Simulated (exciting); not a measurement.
Consider CaTiO3 (perovskite at 1598 K), space group I4/mcm.

```cif
data_structure
_symmetry_space_group_name_H-M 'P 1'
_symmetry_Int_Tables_number 1
_cell_length_a 5.5008
_cell_length_b 5.5008
_cell_length_c 5.5008
_cell_angle_alpha 120.029
_cell_angle_beta 120.029
_cell_angle_gamma 89.949
_cell_volume 117.65
loop_
_atom_site_label
_atom_site_type_symbol
_atom_site_fract_x
_atom_site_fract_y
_atom_site_fract_z
_atom_site_occupancy
Ti1 Ti 0.50000 0.50000 0.00000 1
Ti2 Ti 0.00000 0.00000 0.00000 1
Ca3 Ca 0.25000 0.75000 0.50000 1
Ca4 Ca 0.75000 0.25000 0.50000 1
O5 O 0.77160 0.72840 0.50000 1
O6 O 0.27160 0.77160 0.04320 1
O7 O 0.22840 0.27160 0.50000 1
O8 O 0.72840 0.22840 0.95680 1
O9 O 0.75000 0.75000 0.00000 1
O10 O 0.25000 0.25000 0.00000 1
```

Absorber: atom 9, with 2 Ti at 1.95 Å (linear, site symmetry 422). Method: exciting, all-electron LAPW+lo, LDA, exchange and screened direct term (singlet BSE), 2×2×3 shifted k points, 60 conduction bands, |G+q| up to 3 bohr⁻¹, full RPA screening with nempty = 92, Lorentzian half width 0.45 eV.

Question: Predict the O K near-edge structure at this level.

Bound core exciton? Yes on this mesh: the first bright state (over 5 % of the brightest) lies at -0.55 eV from the Kohn–Sham onset and at -0.73 eV from the lowest bare transition of its own mesh. Maxima (height): 0.1 eV (0.83), 3.5 eV (1.00), 6.0 eV (0.40), 8.9 eV (0.35), 12.5 eV (0.72), 17.0 eV (0.27) and 20.0 eV (0.31).

Energy from the Kohn–Sham onset, core level to the lowest empty state found on the meshes used; Im ε in relative units:

```csv
E (eV),Im ε
-4.0,0.02
-3.5,0.03
-3.0,0.04
-2.5,0.05
-2.0,0.07
-1.5,0.11
-1.0,0.22
-0.5,0.51
0.0,0.82
0.5,0.76
1.0,0.48
1.5,0.36
2.0,0.48
2.5,0.71
3.0,0.90
3.5,1.00
4.0,0.88
4.5,0.60
5.0,0.38
5.5,0.35
6.0,0.39
6.5,0.36
7.0,0.29
7.5,0.26
8.0,0.27
8.5,0.33
9.0,0.35
9.5,0.33
10.0,0.30
10.5,0.31
11.0,0.35
11.5,0.39
12.0,0.52
12.5,0.71
13.0,0.55
13.5,0.43
14.0,0.32
14.5,0.26
15.0,0.23
15.5,0.19
16.0,0.19
16.5,0.21
17.0,0.27
17.5,0.23
18.0,0.23
18.5,0.23
19.0,0.26
19.5,0.27
20.0,0.31
20.5,0.28
21.0,0.24
21.5,0.23
22.0,0.23
22.5,0.19
23.0,0.13
```

Binding energies aren't converged on 12 k points, and fine structure above the first lines is partly noise of the mesh. Exchange and the short-range direct term aren't converged in the kernel cutoff. The zero comes from the unshifted 3×3×4 ground-state mesh; it is exact only where the band minimum lies on that mesh. The structure is a published determination, not relaxed.

Measured cost of this study's runs, whether or not they are used above (exciting, LDA, LAPW, CaTiO3, 10 atoms), all on 2 MPI ranks of Intel Xeon at 2.50GHz (Skylake/Cascade Lake), shared host:

| run | k-mesh | empty bands | runs | wall time |
| --- | --- | --- | --- | --- |
| SCF | 3×3×4 | – | 2 | 11 to 13 min each |
| core-level BSE | 2×2×3 | 60 | 1 | 34 min |

Each time is that of one step. Some steps read the files of earlier runs, which need not all be listed here.

[Banner, clock and machine lines of the logs are left out without a mark of their own.]

[Logs are printed without paths, hosts, clocks, repeated set-up lines and the standing remarks that a program may print on its own settings, such as how far it seeks lower states.]

[Hosts, paths, dates, database ids (printed as entryN), source tags and the programs' standing remarks are cut or masked in the printed files.]
